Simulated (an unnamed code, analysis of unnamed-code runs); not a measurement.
# S_Si in Si (Fd-3m), charge 0, part 2 of 2

Aim: the structure, spin and electronic states of S_Si in Si (Fd-3m) with charge 0. The model is a cell of 64 host atoms with 1 Si taken out and 1 S put in.

unnamed code; plane-wave PAW DFT, r2SCAN; relaxation and single points of a defect supercell.

So far: The structure; Relaxation, r2SCAN.

**3. Levels and charges at this geometry**

Level of this step: plane-wave PAW DFT, r2SCAN; single point of a neutral defect supercell on the structure relaxed with r2SCAN (unnamed code).

The relaxed structure is kept and the sampling changed to a 2×2×2 shifted mesh. This run also reports how far each state near the gap is spread.

The sampling is now a 2×2×2 shifted mesh.

Input file q0.point/input.yaml:

```yaml
crystal:
  checkpoint: "../q0.relax_smeared.run"
  host: checkpoint
basis:
  ecutwfc: 500
  xc_grid: 2
hamiltonian:
  xc: r2scan
kpoints:
  mp_grid: { grid: [2, 2, 2], shift: [0.5, 0.5, 0.5] }
scf:
  occupations: { method: fermi_dirac, width: 0.01 }
  max_iter: 100
output:
  forces: true
  eigenvalues: true
  charged_corrections:
    epsilon: 13.23
    static_epsilon: 13.23
    defect_position: [0.5, 0.5, 0.5]
  eigenstates: { localisation: true }
  populations: true
  band_densities: [{ bands: [v1, v1] }, { bands: [c1, c1] }]
  write_density: true
  write_potential: true
  volumetric_format: npy
  elf: true
checkpoint:
  read: "../q0.relax_smeared.run"
  write: "../q0.point.run"
  compress: false
  write_wavefunctions: false
  write_every: 100000
```

Run with:

```sh
$ dft run input.yaml --threads 4 --pin off --max-ram 8478MiB --backend cpu --events-out ev --progress --plain --runs-dir out
```

Numbers of over 12 decimals in the logs are rounded to 6 here.

The program printed:

```text
[...]
crystal.checkpoint: the structure is that of <dir>, a `relax` run, at its step 5: its result, under r2scan at a charge of 0 e; 64 atoms read, 0 with a starting moment; crystal.structure_sha256 for this input is
[...]
Crystal: 64 atoms, lattice volume = 1290.932 Å³
Basis set: ecut = 500 eV, 32795 PW (Γ), exchange–correlation on 160×160×160 points (8 copies of the dense FFT grid, shifted against one another)
Bands: 193, of which v1, the nominal top of the filled ones, is band 129 counted from 1 (128 counted from 0)
Symmetry: 1 space group operations
[...]
k-points: 4 of 8 (time reversal used)
[...]
SCF iter   7: F=-41165.538937 eV  HF=-41165.538937 eV  |F-HF|=2.80e-8  |Δ(HF+E_count)|=   2.37e-8  Δρ=9.96e-7  dr2=4.27e-8  dr2_τ=1.69e-9  ethr=3.88e-11  ⟨swp⟩=20.8  Hψ=6529  notcnv=0
SCF 1 converged in 7 iterations: F = -41165.538937 eV  dr2 = 4.27e-8
[...]
SCF converged after 7 iterations
Free energy (F): -41165.538937 eV
[...]
Internal energy: -41165.538937 eV  (E = F + TS)
E sigma→0 (E₀):  -41165.538937 eV
Fermi energy:    6.948000 eV
[...]
--- Forces (eV/Å), atoms counted from 1 ---
  atom   1  Si     0.00156482    -0.00019388     0.00047006
  atom   2  Si     0.04879964    -0.01054870    -0.01105460
  [... 9 atoms left out ...]
  atom  12  Si    -0.04151868    -0.04057450    -0.04596933
  [... 3 atoms left out ...]
  atom  16  Si     0.15436924     0.15328485    -0.15637880
  [... 2 atoms left out ...]
  atom  19  Si    -0.04243013    -0.04610468    -0.04239858
  [... 3 atoms left out ...]
  atom  23  Si     0.15548040    -0.15471578     0.15536432
  [... 3 atoms left out ...]
  atom  27  Si    -0.04270936     0.04775658     0.04053078
  atom  28  Si    -0.04005947     0.04067523     0.04627082
  [... 9 atoms left out ...]
  atom  38  Si    -0.15532327     0.15638039     0.15243851
  [... 3 atoms left out ...]
  atom  42  Si     0.04913072    -0.04166873     0.04114756
  [... 14 atoms left out ...]
  atom  57  S     -0.00011645     0.00035237     0.00167920
  [... 3 atoms left out ...]
  atom  61  Si    -0.15371882    -0.15489960    -0.15508825
  [... 3 atoms left out ...]
  max |Σ_I F_I| component: 1.07e-2 eV/Å
--- Band table (eV) ---
[...]
[... further k-points left out ...]
--- Löwdin populations: 64 sites ---
  site symbol       q [e]
     0     Si      3.9681
     1     Si      3.9579
  [... 9 atoms left out ...]
    11     Si      3.9541
  [... 3 atoms left out ...]
    15     Si      3.8796
  [... 2 atoms left out ...]
    18     Si      3.9541
  [... 3 atoms left out ...]
    22     Si      3.8799
  [... 3 atoms left out ...]
    26     Si      3.9541
    27     Si      3.9541
  [... 9 atoms left out ...]
    37     Si      3.8799
  [... 3 atoms left out ...]
    41     Si      3.9541
  [... 14 atoms left out ...]
    56      S      6.1275
  [... 3 atoms left out ...]
    60     Si      3.8799
  [... 3 atoms left out ...]
  spilling = 0.010497 (of n_electrons = 258.000000)
--- Band densities, each state counted as filled ---
  window                                       electrons  max residual (eV)  cut levels
  bands: [v1, v1]                               2.000000             1.7e-9           0
  bands: [c1, c1]                               2.000000             3.3e-4           4
```

Run time: 2 min. Hardware: 4 threads of Arm Neoverse V1, shared host; peak memory 6.1 GiB; 7.7 min of CPU time.

In the SCF lines HF is the Harris–Foulkes energy and dr2 the Hartree energy of the density residual, in eV; the loop may stop once dr2 is under the threshold and the program's other checks hold. Hψ counts applications of the Hamiltonian.

Under r2SCAN at a 2×2×2 shifted mesh the largest force component on this structure is 0.16 eV/Å, so it isn't at rest in these settings.

States next to the filling edge at the first k-point, on the run's own zero (eigenstates.tsv). The participation number counts the atoms that a state is spread over, of 64; bands count from 0.

```csv
spin,band,energy (eV),occupation,participation,largest share on,share
both,123,5.181,2.00,49.2,Si1,0.05
both,124,5.181,2.00,49.2,Si1,0.05
both,125,5.254,2.00,54.5,Si9,0.02
both,126,5.705,2.00,61.3,Si9,0.02
both,127,5.705,2.00,61.3,Si17,0.02
both,128,6.709,2.00,24.0,Si23,0.10
both,129,7.194,0.00,62.8,Si38,0.02
both,130,7.194,0.00,62.8,Si16,0.03
both,131,7.357,0.00,48.5,Si61,0.07
both,132,7.544,0.00,53.1,Si23,0.06
both,133,7.544,0.00,53.2,Si16,0.05
```

Under r2SCAN at the first k-point of a 2×2×2 shifted mesh, the highest filled state is spread over 24 of 64 atoms, and the lowest empty one, 0.49 eV above it, is spread over 63 of 64 atoms.

Valence electrons by atom (Löwdin), nearest atoms first, with the excess over far atoms of the same element, which can also hold differences between inequivalent host sites (the log counts sites from 0):

```csv
atom,distance from the centre (Å),electrons,excess
S57,0.01,6.128,-
Si16,2.48,3.880,-0.081
Si23,2.49,3.880,-0.081
Si61,2.49,3.880,-0.081
Si38,2.49,3.880,-0.081
Si27,3.85,3.954,-0.007
Si12,3.85,3.954,-0.007
Si42,3.85,3.954,-0.007
```

Smooth density of the highest filled band in the ac plane at fractional y = 0.500, through the centre, with atoms of Si and S within 0.45 Å of it.

Ten steps, logarithmic in the rise over the least value, from '_' (0.01 × 1e-2 Å⁻³) to '@' (3.37 × 1e-2 Å⁻³), each cell a mean:
```
==++++--::::::::....______..::....::..______....::::::::==++==
++++==--------::::..______....::::....______..::--------====++
------==++++==--::......________________....::--====++====----
..::--==++++++==--::......____________......::--++++++++==--::
::::--==++++++==::::......................::::--++++++++==--::
..::::--======::......::::----------::::::......--====----::::
......::::::::..::----====================--::....::::::......
______......::..::==++******++++++++******++==::..::......____
________......::--++**##****======++**##****==::........______
....________..::==++******====++++==++******++--....______....
..::..______..::==++++++==**@@@@@@%%====++++==--::..____..::::
__..::..____..--==++++==--%%@@@@@@@@**--==++==--::..____..::..
..::::..____..--==++++==--##@@@@@@@@**--++++==--::..____..::..
......______..::==++****==++##%%%%**==++****++--::..____......
________......::--++******++------==********==--......________
________........--++********++==++++******++==::........______
____......::::..::==++++++++++++++++++++++==--::..::::......__
....::::----::....::::----============----::::..::----::::::..
::::--====++++--..........::::::::::::........::==++++==--::::
..::--==++++++==--::......____________....::::--++++++++==--::
::::--==++++++==--......______________......::--==++++++==--::
====--========--::..______..........______....::--======----==
++++==--------::....______..::::::::..______..::::------==++++
--==++--::..::::....______....__..::..______....::::..::==++==
```
Columns run along a (10.9 Å), rows up along c (10.9 Å). Atoms in or near the plane, at fractional coordinates: Si at (0.00, 0.00), Si at (0.25, 0.25), Si at (0.00, 0.50), Si at (0.25, 0.75), Si at (0.50, 0.00), Si at (0.75, 0.25), S at (0.50, 0.50), Si at (0.75, 0.75).

Smooth density of the lowest empty band in the ac plane at fractional y = 0.500, through the centre, with atoms of Si and S within 0.45 Å of it.

Values in units of 1e-3 Å⁻³, 13 rows by 16 columns, each cell a mean:
```
0.7 1.1 1.7 1.8 1.8 1.9 1.7 1.0 0.8 1.5 1.9 1.9 1.8 1.7 1.3 0.8
1.4 1.6 1.7 1.7 1.6 1.5 1.7 1.6 1.6 1.7 1.6 1.5 1.7 1.7 1.6 1.5
1.8 1.7 1.8 2.0 1.6 1.6 1.6 1.9 1.9 1.7 1.5 1.6 1.9 2.0 1.7 1.8
1.9 1.7 1.6 1.6 1.3 1.7 1.6 1.7 1.8 1.6 1.6 1.6 1.3 1.7 1.6 1.9
1.9 1.8 1.5 1.6 1.6 1.6 1.9 1.6 1.6 1.8 1.7 1.6 1.6 1.4 1.7 1.9
1.3 1.5 1.8 1.8 1.7 1.7 1.9 2.5 2.6 2.1 1.8 1.7 1.7 1.8 1.6 1.3
0.6 1.3 1.8 1.9 1.8 1.6 1.9 2.7 2.2 2.3 1.5 1.7 1.9 1.8 1.5 0.7
1.5 1.6 1.7 1.7 1.6 1.7 1.9 2.3 2.3 2.0 1.8 1.6 1.7 1.7 1.6 1.5
1.9 1.8 1.4 1.6 1.7 1.5 1.8 1.6 1.6 1.8 1.6 1.6 1.7 1.4 1.7 1.9
1.9 1.7 1.7 1.6 1.2 1.8 1.6 1.8 1.8 1.6 1.7 1.5 1.2 1.9 1.6 1.9
1.8 1.7 1.7 2.1 1.7 1.5 1.6 1.9 1.9 1.7 1.4 1.7 2.0 1.9 1.7 1.8
1.3 1.5 1.7 1.7 1.6 1.6 1.7 1.5 1.5 1.6 1.7 1.6 1.6 1.7 1.6 1.3
0.5 1.1 1.6 1.8 1.9 1.9 1.7 0.9 0.7 1.5 1.9 1.9 1.9 1.7 1.3 0.6
```
Columns run along a (10.9 Å), rows up along c (10.9 Å). Atoms in or near the plane, at fractional coordinates: Si at (0.00, 0.00), Si at (0.25, 0.25), Si at (0.00, 0.50), Si at (0.25, 0.75), Si at (0.50, 0.00), Si at (0.75, 0.25), S at (0.50, 0.50), Si at (0.75, 0.75).

Electrostatic potential energy in the ac plane at fractional y = 0.500, through the centre, with atoms of Si and S within 0.45 Å of it. With pseudopotentials it is smooth inside the atoms' cores, unlike the true potential.

Values in eV, 13 rows by 16 columns, each cell a mean:
```
-30  -1   8   9   9   9   4 -22 -30  -1   8   9   9   9   4 -22
  6   7   7   6   6   7   7   6   6   7   7   6   6   7   7   6
  9   9   4 -21 -29  -1   8   9   9   9   4 -21 -29  -1   8   9
 10   9   3 -31 -40  -4   8   9  10   9   3 -31 -40  -4   8   9
  8   8   7   3   2   6   8   8   8   8   7   3   2   6   7   8
-16   2   8   9   9   8   6  -9 -14   3   8   9   9   8   5 -11
-45  -6   8  10  10   9   3 -28 -30  -5   8  10  10   9   2 -36
 -6   4   8   9   9   8   7  -2  -5   5   8   9   9   8   6  -3
  9   8   6  -2  -5   5   8   9   9   8   6  -2  -5   5   8   9
 10   9   2 -36 -45  -6   8  10  10   9   2 -36 -45  -6   8  10
  9   8   5 -12 -18   2   8   9   9   8   5 -12 -18   2   8   9
  3   6   7   8   8   7   7   4   2   6   7   8   8   8   7   4
-39  -4   8   9  10   9   3 -31 -39  -4   8   9  10   9   3 -30
```
Columns run along a (10.9 Å; values clipped at the 3rd and 97th percentile), rows up along c (10.9 Å). Atoms in or near the plane, at fractional coordinates: Si at (0.00, 0.00), Si at (0.25, 0.25), Si at (0.00, 0.50), Si at (0.25, 0.75), Si at (0.50, 0.00), Si at (0.75, 0.25), S at (0.50, 0.50), Si at (0.75, 0.75).

**4. Results**

```yaml
charge: 0
total_moment: none, the run has no spin polarisation
energy_gained_in_the_first_finished_relaxation_of_this_state_as_set_up: 1.42 eV, from the randomly displaced start
largest_displacement_from_the_ideal_sites: 0.13 Å
neighbours_of_s57: Si 2.49, Si 2.49, Si 2.49, Si 2.49, Si 3.85, Si 3.85, Si 3.85, Si 3.85, Si 3.85, Si 3.85, Si 3.85, Si 3.85, Si 3.85, Si 3.85 Å
move_of_s57_off_its_site: 0.00 Å
highest_filled_state_at_the_first_k_point: spread over 24 of 64 atoms
lowest_empty_state_at_the_first_k_point: 0.49 eV above it, spread over 63 of 64 atoms
```

At charge 0 the cell relaxes by 1.42 eV from its start (a figure that depends in part on that start) in its first finished relaxation; after the last one (r2SCAN) atoms stand up to 0.13 Å from the ideal sites; at the first k-point the highest filled state is spread over 24 of 64 atoms and the lowest empty one lies 0.49 eV above it. place-levels (r2SCAN) holds charge 0 at 0 μB (lowest) and 2 μB (0.28 eV over the lowest), and puts (+1/0) at 0.57 eV and (0/−1) at 0.87 eV (with band filling) above the valence top, with a gap of 0.77 eV. The energy fell by 1.418 eV from the randomly displaced start; against the sites as typed, Si23 ends farthest off, by 0.13 Å, once the mean shift is taken out. Keep in mind: r2SCAN makes the gap too small and tends to spread out bound carriers; force components of up to 0.16 eV/Å remain in a run at the final settings.

[Logs are printed without paths, hosts, clocks, repeated set-up lines and the standing remarks that a program may print on its own settings, such as how far it seeks lower states.]

[Hosts, paths, dates, database ids (printed as entryN), source tags and the programs' standing remarks are cut or masked in the printed files.]

[A defect's name tells the site on which it was built; relaxed atoms can leave that site.]

[For some hosts the program warned that the k-mesh of the response run may be too coarse for force constants and the static dielectric constant; such warnings are not shown here.]
